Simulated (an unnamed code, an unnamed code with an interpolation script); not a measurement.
# LiTaO3 (R3c): quasiparticle bands by Wannier interpolation, part 2 of 2

Wanted: quasiparticle gap and band widths of LiTaO3 (R3c) over the whole zone.

unnamed code; LDA, Wannier functions and G0W0, plane waves, PAW. Known limits of the many-body steps: not at the basis limit; no spin-orbit coupling.

So far. Step 3 (Wannier functions (O:2p Ta:5d) on 8×8×8): Near the gap the model misses directly solved bands by 0.1 meV r.m.s. and by 1 meV at most in the window tested. This tests the starting bands, not the corrections carried with them. Step 4 (G0W0 at every point of the mesh: 4×4×4 mesh, 440 empty …): The gap on the mesh goes from 3.81 eV to 5.54 eV, a correction of +1.73 eV.

## (5) Interpolating the corrections (continued)

Second differences of levels solved directly at the displaced points, plus the interpolated correction, at the quasiparticle band edges; no spin-orbit coupling; left empty where the band is flat or the interpolated correction rules the curvature. Effective masses, by row:

```tsv
carrier	point	Cartesian direction	band	LDA mass (m_e)	G0W0 mass (m_e)
hole	0.184 0.144 0.143	100	34	1.892	1.739
hole	0.184 0.144 0.143	010	34	3.547	3.655
hole	0.184 0.144 0.143	001	34	2.266	1.871
hole	0.184 0.144 0.143	110	34	1.57	1.417
hole	0.184 0.144 0.143	111	34	2.052	1.751
electron	Γ	100	36	1.114	1.096
electron	Γ	010	35	2.654	3.359
electron	Γ	010	36	1.12	1.137
electron	Γ	001	35	0.6	0.587
electron	Γ	001	36	0.6	0.586
electron	Γ	110	36	1.116	1.102
electron	Γ	111	35	2.624	3.156
electron	Γ	111	36	0.631	0.621
```

The density of states has structure finer than the step of the table below, so its rows give means over 0.5 eV, whole bins alone (the curve runs from -6 to 8.5 eV). Peaks (eV: height): G0W0 -4.70: 7.84, -0.50: 12.3, 6.20: 6.31, 7.10: 6.96, 7.70: 6.76; LDA -4.70: 7.87, -0.40: 13.1, 4.50: 6.54, 5.30: 7.18, 5.90: 6.91.

Wannier model on a dense mesh, Gaussian width 0.15 eV. Limits: finite bands, cutoff and mesh; no spin-orbit coupling. Density of states against energy, zero at the valence-band top of each set; means over each step; values in states/eV/cell:

```tsv
energy (eV)	G0W0	LDA
-5.5	0.00694	0.00232
-5.0	3.45	2.82
-4.5	7.38	7.08
-4.0	6.33	6.19
-3.5	6.24	5.98
-3.0	6.41	6.25
-2.5	6.17	6.35
-2.0	5.04	5.22
-1.5	6.63	6.44
-1.0	8.71	8.79
-0.5	11.6	12.2
0.0	3.97	4.64
0.5	0.00455	0.00609
1.0	0	0
1.5	0	0
2.0	0	0
2.5	0	0
3.0	0	0
3.5	0	0.127
4.0	0	2.83
4.5	0	5.17
5.0	0.00192	4.16
5.5	1.31	5.58
6.0	4.57	5.51
6.5	3.58	0.623
7.0	5.50	2.5e-5
7.5	5.40	0
8.0	3.56	4.9e-4
```

Corrections by starting level (eV, on the run's own energy scale, so only their differences matter):

```tsv
start	correction
-4.93	−0.55
-4.48	−0.58
-3.89	−0.58
-3.42	−0.62
-2.81	−0.61
-2.53	−0.61
-1.70	−0.63
-1.21	−0.60
-0.77	−0.57
-0.52	−0.56
-0.28	−0.55
-0.01	−0.52
3.81	+1.21
4.57	+1.22
5.34	+1.26
5.99	+1.32
8.54	+1.08
```

## (6) LDA+SOC bands, for comparison

The many-body steps leave out spin-orbit coupling, so its effect is taken from a two-component run, with twice the bands.

This step: DFT, LDA with spin-orbit coupling, plane waves, PAW; PAW set soft_1.

input.yaml reads:

```yaml
crystal:
  lattice:
    - [2.577, 1.4878316437, 4.5943333333]
    - [-2.577, 1.4878316437, 4.5943333333]
    - [0.0, -2.9756632874, 4.5943333333]
  atoms:
    - { symbol: Li, position: [0.2808, 0.2808, 0.2808] }
    - { symbol: Li, position: [0.7808, 0.7808, 0.7808] }
    - { symbol: Ta, position: [0.0009, 0.0009, 0.0009] }
    - { symbol: Ta, position: [0.5009, 0.5009, 0.5009] }
    - { symbol: O, position: [0.11927, 0.3637, 0.72643] }
    - { symbol: O, position: [0.72643, 0.11927, 0.3637] }
    - { symbol: O, position: [0.3637, 0.72643, 0.11927] }
    - { symbol: O, position: [0.22643, 0.8637, 0.61927] }
    - { symbol: O, position: [0.8637, 0.61927, 0.22643] }
    - { symbol: O, position: [0.61927, 0.22643, 0.8637] }
kpoints:
  mp_grid: { grid: [4, 4, 4] }
  band_path:
    path:
      - [[0.0, 0.0, 0.0], [-0.5, -0.5, -0.5], [-0.5, -0.23658182, -0.76341818]]
      - [[-0.23658182, 0.23658182, -0.5], [0.0, 0.0, -0.5], [0.0, 0.0, 0.0], [0.0, 0.36829091, -0.36829091]]
      - [[-0.36829091, 0.0, -0.63170909], [-0.5, 0.0, -0.5], [0.0, 0.0, 0.0]]
    npoints: 10
hamiltonian:
  xc: lda
  pseudopotentials: { kind: paw_fr, paw: { folder: soft_1 }, xc_functional: pbe }
scf:
  occupations: { method: fermi_dirac, width: 0.02 }
  n_extra_bands: 14
magnetization:
  noncollinear: true
  spin_orbit: true
output:
  eigenvalues: true
  forces: true
  stress: true
```

Started as:

```
$ dft run input.yaml --threads 3 --pin off --max-ram 92160MiB --backend cuda --events-out ev --progress --plain --runs-dir out --devices 1 --max-vram 13GiB
```

The job ended after 16 s (1 × NVIDIA H100 80GB HBM3 (shared by 6 runs) with 3 threads of AMD EPYC 7R13 (Zen 3), shared host; peak memory 1.3 GiB).

Numbers from this step:

```
pressure             : -6.303 GPa
filled bands         : 68
gap                  : 3.669 eV
valence top at       : k = (-0.150, -0.150, -0.150)
conduction bottom at : Γ
least direct gap     : 3.694 eV
```

The gap stands −0.12 eV against LDA.

Electronic bands along the path, in eV, zero at the top of the highest nominally filled band:

```tsv
point	band 65	band 66	band 67	band 68	band 69	band 70	band 71	band 72
Γ	-0.06	-0.06	-0.03	-0.03	3.67	3.67	3.77	3.77
halfway	-0.07	-0.07	-0.03	-0.02	4.22	4.30	4.30	4.36
T	-0.30	-0.30	-0.30	-0.30	5.07	5.07	5.07	5.07
halfway	-0.32	-0.32	-0.30	-0.30	4.61	4.61	4.79	4.79
H2	-0.35	-0.35	-0.31	-0.31	4.21	4.21	4.42	4.42
jump to H0	-0.35	-0.35	-0.31	-0.31	4.21	4.21	4.42	4.42
halfway	-0.26	-0.26	-0.22	-0.22	4.20	4.20	4.41	4.41
L	-0.27	-0.27	-0.25	-0.25	4.48	4.48	4.57	4.57
halfway	-0.21	-0.21	-0.11	-0.09	3.87	3.96	4.13	4.21
Γ	-0.06	-0.06	-0.03	-0.03	3.67	3.67	3.77	3.77
halfway	-0.32	-0.31	-0.05	-0.05	3.97	4.14	4.30	4.38
S0	-0.48	-0.44	-0.18	-0.16	3.85	4.02	4.45	4.55
jump to S2	-0.48	-0.44	-0.18	-0.16	3.85	4.02	4.45	4.55
halfway	-0.47	-0.41	-0.24	-0.21	3.75	3.88	4.46	4.52
F	-0.46	-0.46	-0.29	-0.29	3.80	3.80	4.48	4.48
halfway	-0.25	-0.23	-0.13	-0.11	3.81	3.83	4.42	4.46
Γ	-0.06	-0.06	-0.03	-0.03	3.67	3.67	3.77	3.77
```

## (7) Summary of results

```
LDA gap                             : 3.78 eV
G0W0 gap over the zone              : 5.50 eV, indirect
least direct G0W0 gap, in the model : 5.54 eV
with the spin-orbit change          : 5.39 eV
GW settings                         : 4×4×4 mesh, 440 empty bands, screening to 150 eV, PAW set soft_1 files
known limits                        : not at the basis limit; no spin-orbit coupling
```

In words: The Wannier model follows the LDA bands to under 1 meV r.m.s. near the gap. The G0W0 gap over the zone is 5.50 eV, indirect, from k = (0.184, 0.144, 0.143) to Γ; on the mesh alone it is 5.54 eV, and a rigid shift of the LDA bands would give 5.51 eV. The valence width in the model goes from 4.96 eV to 5.00 eV. At the band edge the lightest electron mass is 0.6 m_e at the start and 0.59 m_e in G0W0; the G0W0 masses rest on corrections from the 4×4×4 mesh alone and are rough. LDA+SOC gives a gap of 3.67 eV on the same path, a spin-orbit change of −0.12 eV that would bring the G0W0 gap to 5.39 eV. Bands and cutoff are finite, so the gap is not at the basis limit. The miss can reach some tenths of an eV and take either sign; the mesh is an error of its own. Above the frozen window of the model the interpolated levels need not meet the computed ones, even at points of the mesh.

[Paths, hosts, dates, memory and timing lines, banners, echoed tables and standing remarks are left out of the program output.]

[Logs are printed without paths, hosts, clocks, repeated set-up lines and the standing remarks that a program may print on its own settings, such as how far it seeks lower states.]

[Runs of the session that timed out or met a known fault of the program may be left out.]

[Hosts, paths, dates, database ids (printed as entryN), source tags and the programs' standing remarks are cut or masked in the printed files.]
